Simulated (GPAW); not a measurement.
# MnGaGe: which magnetic order is lowest, part 2 of 2

A self-consistent run ends on one state, which hangs on the start. Several orders of MnGaGe are started in GPAW and their energies compared.

GPAW 26.7.0; PBE; plane waves with GPAW's PAW setups, scalar-relativistic.

So far, largest spin moment in the augmentation sphere (μB): step 2 (order 1, typed as ferro ++) 2.11; step 3 (run 2 (antiferro +-)) 2.51.

## (4) Order 3, typed as antiferro q=(0,1/2,0) +-+-

An opposed order shows whether the pairs that it reverses prefer unlike signs.

This order needs a doubled cell of 12 atoms. Its mesh is chosen so that both cells sample the same points.

order3.py

```python
import json
import numpy as np
from ase import Atoms
from ase.parallel import paropen, parprint
from gpaw import GPAW

atoms = Atoms(['Mn', 'Mn', 'Mn', 'Mn', 'Ga', 'Ga', 'Ga', 'Ga', 'Ge', 'Ge', 'Ge', 'Ge'],
    cell=[[3.945957, 0.0, 0.0],
         [0.0, 7.891914, 0.0],
         [0.0, 0.0, 5.910882]],
    scaled_positions=[[0.0, 0.0, 0.0],
         [0.0, 0.5, 0.0],
         [0.5, 0.25, 0.0],
         [0.5, 0.75, 0.0],
         [0.0, 0.25, 0.703773],
         [0.0, 0.75, 0.703773],
         [0.5, 0.0, 0.296227],
         [0.5, 0.5, 0.296227],
         [0.0, 0.25, 0.280947],
         [0.0, 0.75, 0.280947],
         [0.5, 0.0, 0.719053],
         [0.5, 0.5, 0.719053]],
    pbc=True,
    magmoms=[3.5, -3.5, 3.5, -3.5, 0.0, 0.0, 0.0, 0.0, 0.0, 0.0, 0.0, 0.0])
atoms.calc = GPAW(mode={'name': 'pw', 'ecut': 550},
    xc='PBE',
    kpts={'size': (8, 4, 8), 'gamma': True},
    occupations={'name': 'fermi-dirac', 'width': 0.05},
    convergence={'density': 1e-05, 'energy': 1e-05},
    maxiter=200,
    symmetry={'tolerance': 1e-4},
    txt='order3.txt')
e = atoms.get_potential_energy(force_consistent=True)
res = {'free_energy': e, 'energy_sigma0': atoms.get_potential_energy(), 'fermi_energy': atoms.calc.get_fermi_level()}
res['moments'] = atoms.get_magnetic_moments().tolist()
res['total'] = atoms.get_magnetic_moment()
parprint('site moments (muB):', np.round(res['moments'], 3))
parprint(f"total moment: {res['total']:.3f} muB")
parprint(f'free energy: {e:.6f} eV')
atoms.calc.write('order3.gpw')
with paropen('results.json', 'w') as f:
    json.dump(res, f)
```

Started as:

```bash
> OMP_NUM_THREADS=1 mpirun -n 4 gpaw python order3.py > order3.log
```

Log:

```text
site moments (muB): [ 2.245 -2.245  2.245 -2.245 -0.016  0.016 -0.016  0.016 -0.017  0.017
 -0.017  0.017]
total moment: -0.000 muB
free energy: -69.590318 eV

--- order3.txt ---
Input parameters:
  mode=PW(ecut=550),
  convergence={'density': 1e-05, 'energy': 1e-05},
  kpts=MonkhorstPack(size=(8, 4, 8), gamma=True),
  maxiter=200,
  occupations=Occupations(name='fermi-dirac', width=0.05),
[...]
|         40 |         7.632 |     1.000 |         7.632 |     1.000 |
[...]
|         50 |        10.325 |     0.000 |        10.325 |     0.000 |
|         51 |        11.292 |     0.000 |        11.292 |     0.000 |
|         52 |        11.542 |     0.000 |        11.542 |     0.000 |
|        ... |               |           |               |           |
|         56 |        12.902 |     0.000 |        12.897 |     0.000 |

No gap
No difference between direct/indirect transitions


[key lines of the parts left out:]
Free energy:     -69.590318
Converged in 25 steps
dipole moment: (-63.561680, -63.558642, -52.971255)  # |e|*Ang
Fermi level: 8.593
```

Spin moment in the augmentation sphere by atom:

```
atom  spin moment in the augmentation sphere (μB)
 Mn1                                         2.25
 Mn2                                        -2.25
 Mn3                                         2.25
 Mn4                                        -2.25
 Ga5                                        -0.02
 Ga6                                         0.02
 Ga7                                        -0.02
 Ga8                                         0.02
 Ge9                                        -0.02
Ge10                                         0.02
Ge11                                        -0.02
Ge12                                         0.02
```

Numbers from this step:

```
magnetization : 0 μB
final state   : antiferromagnetic
```

It lies 62.6 meV a seeded atom over the first start, and its largest moment is 2.25 μB against 2.11 μB.

## (5) Start 4: antiferro q=(0,0,1/2) +--+

An opposed order shows whether the pairs that it reverses prefer unlike signs.

The cell is doubled to 12 atoms to hold this order. Its mesh is chosen so that both cells sample the same points.

order4.py

```python
import json
import numpy as np
from ase import Atoms
from ase.parallel import paropen, parprint
from gpaw import GPAW

atoms = Atoms(['Mn', 'Mn', 'Mn', 'Mn', 'Ga', 'Ga', 'Ga', 'Ga', 'Ge', 'Ge', 'Ge', 'Ge'],
    cell=[[3.945957, 0.0, 0.0],
         [0.0, 3.945957, 0.0],
         [0.0, 0.0, 11.821764]],
    scaled_positions=[[0.0, 0.0, 0.0],
         [0.0, 0.0, 0.5],
         [0.5, 0.5, 0.0],
         [0.5, 0.5, 0.5],
         [0.0, 0.5, 0.3518865],
         [0.0, 0.5, 0.8518865],
         [0.5, 0.0, 0.1481135],
         [0.5, 0.0, 0.6481135],
         [0.0, 0.5, 0.1404735],
         [0.0, 0.5, 0.6404735],
         [0.5, 0.0, 0.3595265],
         [0.5, 0.0, 0.8595265]],
    pbc=True,
    magmoms=[3.5, -3.5, -3.5, 3.5, 0.0, 0.0, 0.0, 0.0, 0.0, 0.0, 0.0, 0.0])
atoms.calc = GPAW(mode={'name': 'pw', 'ecut': 550},
    xc='PBE',
    kpts={'size': (8, 8, 4), 'gamma': True},
    occupations={'name': 'fermi-dirac', 'width': 0.05},
    convergence={'density': 1e-05, 'energy': 1e-05},
    maxiter=200,
    symmetry={'tolerance': 1e-4},
    txt='order4.txt')
e = atoms.get_potential_energy(force_consistent=True)
res = {'free_energy': e, 'energy_sigma0': atoms.get_potential_energy(), 'fermi_energy': atoms.calc.get_fermi_level()}
res['moments'] = atoms.get_magnetic_moments().tolist()
res['total'] = atoms.get_magnetic_moment()
parprint('site moments (muB):', np.round(res['moments'], 3))
parprint(f"total moment: {res['total']:.3f} muB")
parprint(f'free energy: {e:.6f} eV')
atoms.calc.write('order4.gpw')
with paropen('results.json', 'w') as f:
    json.dump(res, f)
```

Started as:

```bash
> OMP_NUM_THREADS=1 mpirun -n 4 gpaw python order4.py > order4.log
```

Log:

```text
site moments (muB): [ 2.459 -2.458 -2.458  2.459  0.     0.     0.     0.    -0.    -0.
 -0.    -0.   ]
total moment: 0.002 muB
free energy: -69.217883 eV

--- order4.txt ---
Input parameters:
  mode=PW(ecut=550),
  convergence={'density': 1e-05, 'energy': 1e-05},
  kpts=MonkhorstPack(size=(8, 8, 4), gamma=True),
  maxiter=200,
  occupations=Occupations(name='fermi-dirac', width=0.05),
[...]
|         40 |         7.974 |     1.000 |         7.974 |     1.000 |
[...]
|         50 |        10.099 |     0.000 |        10.099 |     0.000 |
|         51 |        10.566 |     0.000 |        10.566 |     0.000 |
|         52 |        11.093 |     0.000 |        11.093 |     0.000 |
|        ... |               |           |               |           |
|         56 |        12.396 |     0.000 |        12.396 |     0.000 |

No gap
No difference between direct/indirect transitions


[key lines of the parts left out:]
Free energy:     -69.217883
Converged in 22 steps
dipole moment: (-63.569540, -63.569540, -52.947582)  # |e|*Ang
Fermi level: 8.564
```

Hardware: 4 MPI ranks.

This step gave:

| Item | Value |
| --- | --- |
| magnetization | 0 μB |
| final state | antiferromagnetic |
| largest moment | 2.459 μB |

It lies 156 meV a seeded atom over the first start, and its largest moment is 2.46 μB against 2.11 μB.

## (6) Order 5, typed as antiferro q=(1/2,1/2,0) +-+-

An opposed order shows whether the pairs that it reverses prefer unlike signs.

This order needs a doubled cell of 12 atoms. Its mesh is chosen so that both cells sample the same points.

order5.py

```python
import json
import numpy as np
from ase import Atoms
from ase.parallel import paropen, parprint
from gpaw import GPAW

atoms = Atoms(['Mn', 'Mn', 'Mn', 'Mn', 'Ga', 'Ga', 'Ga', 'Ga', 'Ge', 'Ge', 'Ge', 'Ge'],
    cell=[[7.891914, 0.0, 0.0],
         [3.945957, 3.945957, 0.0],
         [0.0, 0.0, 5.910882]],
    scaled_positions=[[0.0, 0.0, 0.0],
         [0.5, 0.0, 0.0],
         [0.0, 0.5, 0.0],
         [0.5, 0.5, 0.0],
         [0.75, 0.5, 0.703773],
         [0.25, 0.5, 0.703773],
         [0.25, 0.0, 0.296227],
         [0.75, 0.0, 0.296227],
         [0.75, 0.5, 0.280947],
         [0.25, 0.5, 0.280947],
         [0.25, 0.0, 0.719053],
         [0.75, 0.0, 0.719053]],
    pbc=True,
    magmoms=[3.5, -3.5, 3.5, -3.5, 0.0, 0.0, 0.0, 0.0, 0.0, 0.0, 0.0, 0.0])
atoms.calc = GPAW(mode={'name': 'pw', 'ecut': 550},
    xc='PBE',
    kpts={'size': (4, 8, 8), 'gamma': True},
    occupations={'name': 'fermi-dirac', 'width': 0.05},
    convergence={'density': 1e-05, 'energy': 1e-05},
    maxiter=200,
    symmetry={'tolerance': 1e-4},
    txt='order5.txt')
e = atoms.get_potential_energy(force_consistent=True)
res = {'free_energy': e, 'energy_sigma0': atoms.get_potential_energy(), 'fermi_energy': atoms.calc.get_fermi_level()}
res['moments'] = atoms.get_magnetic_moments().tolist()
res['total'] = atoms.get_magnetic_moment()
parprint('site moments (muB):', np.round(res['moments'], 3))
parprint(f"total moment: {res['total']:.3f} muB")
parprint(f'free energy: {e:.6f} eV')
atoms.calc.write('order5.gpw')
with paropen('results.json', 'w') as f:
    json.dump(res, f)
```

Started as:

```bash
> OMP_NUM_THREADS=1 mpirun -n 4 gpaw python order5.py > order5.log
```

Log:

```text
site moments (muB): [ 2.055 -2.056  2.058 -2.059 -0.    -0.    -0.    -0.    -0.    -0.
 -0.    -0.   ]
total moment: -0.001 muB
free energy: -69.293854 eV

--- order5.txt ---
Input parameters:
  mode=PW(ecut=550),
  convergence={'density': 1e-05, 'energy': 1e-05},
  kpts=MonkhorstPack(size=(4, 8, 8), gamma=True),
  maxiter=200,
  occupations=Occupations(name='fermi-dirac', width=0.05),
[...]
|         40 |         7.529 |     1.000 |         7.529 |     1.000 |
[...]
|         50 |         9.821 |     0.000 |         9.821 |     0.000 |
|         51 |         9.947 |     0.000 |         9.947 |     0.000 |
|         52 |         9.952 |     0.000 |         9.951 |     0.000 |
|        ... |               |           |               |           |
|         56 |        12.168 |     0.000 |        12.167 |     0.000 |

No gap
No difference between direct/indirect transitions

[key lines of the parts left out:]
Free energy:     -69.293854
Converged in 53 steps
dipole moment: (-98.929575, -63.563692, -52.977155)  # |e|*Ang
Fermi level: 8.472
```

Read from the output:

- magnetization: 0 μB
- final state: antiferromagnetic
- largest moment: 2.059 μB

It lies 137 meV a seeded atom over the first start, and its largest moment is 2.06 μB against 2.11 μB.

## (7) Run 6 (no spin polarisation)

This run holds no moments, which gives a state to set the others against.

nospin.py

```python
import json
import numpy as np
from ase import Atoms
from ase.parallel import paropen, parprint
from gpaw import GPAW

atoms = Atoms(['Mn', 'Mn', 'Ga', 'Ga', 'Ge', 'Ge'],
    cell=[[3.945957, 0.0, 0.0],
         [0.0, 3.945957, 0.0],
         [0.0, 0.0, 5.910882]],
    scaled_positions=[[0.0, 0.0, 0.0],
         [0.5, 0.5, 0.0],
         [0.0, 0.5, 0.703773],
         [0.5, 0.0, 0.296227],
         [0.0, 0.5, 0.280947],
         [0.5, 0.0, 0.719053]],
    pbc=True)
atoms.calc = GPAW(mode={'name': 'pw', 'ecut': 550},
    xc='PBE',
    kpts={'size': (8, 8, 8), 'gamma': True},
    occupations={'name': 'fermi-dirac', 'width': 0.05},
    convergence={'density': 1e-05, 'energy': 1e-05},
    maxiter=200,
    symmetry={'tolerance': 1e-4},
    txt='nospin.txt')
e = atoms.get_potential_energy(force_consistent=True)
res = {'free_energy': e, 'energy_sigma0': atoms.get_potential_energy(), 'fermi_energy': atoms.calc.get_fermi_level()}
parprint(f'free energy: {e:.6f} eV')
atoms.calc.write('nospin.gpw')
with paropen('results.json', 'w') as f:
    json.dump(res, f)
```

Started as:

```bash
> OMP_NUM_THREADS=1 mpirun -n 4 gpaw python nospin.py > nospin.log
```

Log:

```text
free energy: -34.137113 eV

--- nospin.txt ---
Input parameters:
  mode=PW(ecut=550),
  convergence={'density': 1e-05, 'energy': 1e-05},
  kpts=MonkhorstPack(size=(8, 8, 8), gamma=True),
  maxiter=200,
  occupations=Occupations(name='fermi-dirac', width=0.05),
  symmetry=Symmetry(tolerance=0.0001),
  xc=XC(name='PBE')

Diagonalizing LCAO Hamiltonian
Converting LCAO to pw mode
   .---------.
  /|         |
[...]
|          0 |       -70.418 |     2.000 |
|        ... |               |           |
|         15 |         5.855 |     2.000 |
|         16 |         6.238 |     2.000 |
|         17 |         6.510 |     2.000 |
|         18 |         7.461 |     2.000 |
[...]
|         27 |        12.595 |     0.000 |
|         28 |        12.809 |     0.000 |
|         29 |        13.530 |     0.000 |
|         30 |        13.530 |     0.000 |

No gap
No difference between direct/indirect transitions

[key lines of the parts left out:]
Free energy:     -34.137113
Converged in 15 steps
dipole moment: (-31.800656, -31.800656, -26.568734)  # |e|*Ang
Fermi level: 8.415
```

Read from the output:

```
final state : non-magnetic (no spin polarisation)
```

It lies 392 meV a seeded atom over the first start.

## (8) The states side by side

These are free energies at a smearing of 0.05 eV, so its entropy term is in the differences. They are divided by the number of seeded atoms, so that cells of unlike size compare. Wavevectors q in the names are fractions of the reciprocal vectors of the first run's cell.

Orders:

```
                       start        final state  typed order kept  energy over the lowest (meV a seeded atom)  largest site moment (μB)  net moment (μB a primitive cell)  mesh matched
                    ferro ++      ferromagnetic               yes                                           0                     2.114                             4.137           yes
                antiferro +-  antiferromagnetic               yes                                       106.7                     2.507                                 0           yes
  antiferro q=(0,1/2,0) +-+-  antiferromagnetic               yes                                       62.59                     2.245                                 0           yes
  antiferro q=(0,0,1/2) +--+  antiferromagnetic               yes                                       155.7                     2.459                           9.01e-4           yes
antiferro q=(1/2,1/2,0) +-+-  antiferromagnetic               yes                                       136.7                     2.059                           6.47e-4           yes
        no spin polarisation       non-magnetic                 -                                       391.6                         0                                 0           yes
```

## (9) Summary of results

| Item | Value |
| --- | --- |
| lowest state found | ferromagnetic (typed ferro ++) |
| largest site moment | 2.11 μB |
| next state | antiferromagnetic, 62.6 meV a seeded atom higher |
| energy gained by spin polarisation | 392 meV a seeded atom |

The lowest state found is ferromagnetic, reached from the start ferro ++, with moments up to 2.11 μB. The next state costs 63 meV a seeded atom. This is the lowest of 6 finished starts, no proof of the ground state.

[Logs and program files are shortened in this print: banners, set-up blocks, solver, clock and traceback lines can be left out without a mark of their own.]

[Logs are printed without paths, hosts, clocks, repeated set-up lines and the standing remarks that a program may print on its own settings, such as how far it seeks lower states.]

[Hosts, paths, dates, database ids (printed as entryN), source tags and the programs' standing remarks are cut or masked in the printed files.]

[Where a cell is said to come from a database of computed structures, the database is the Materials Project.]
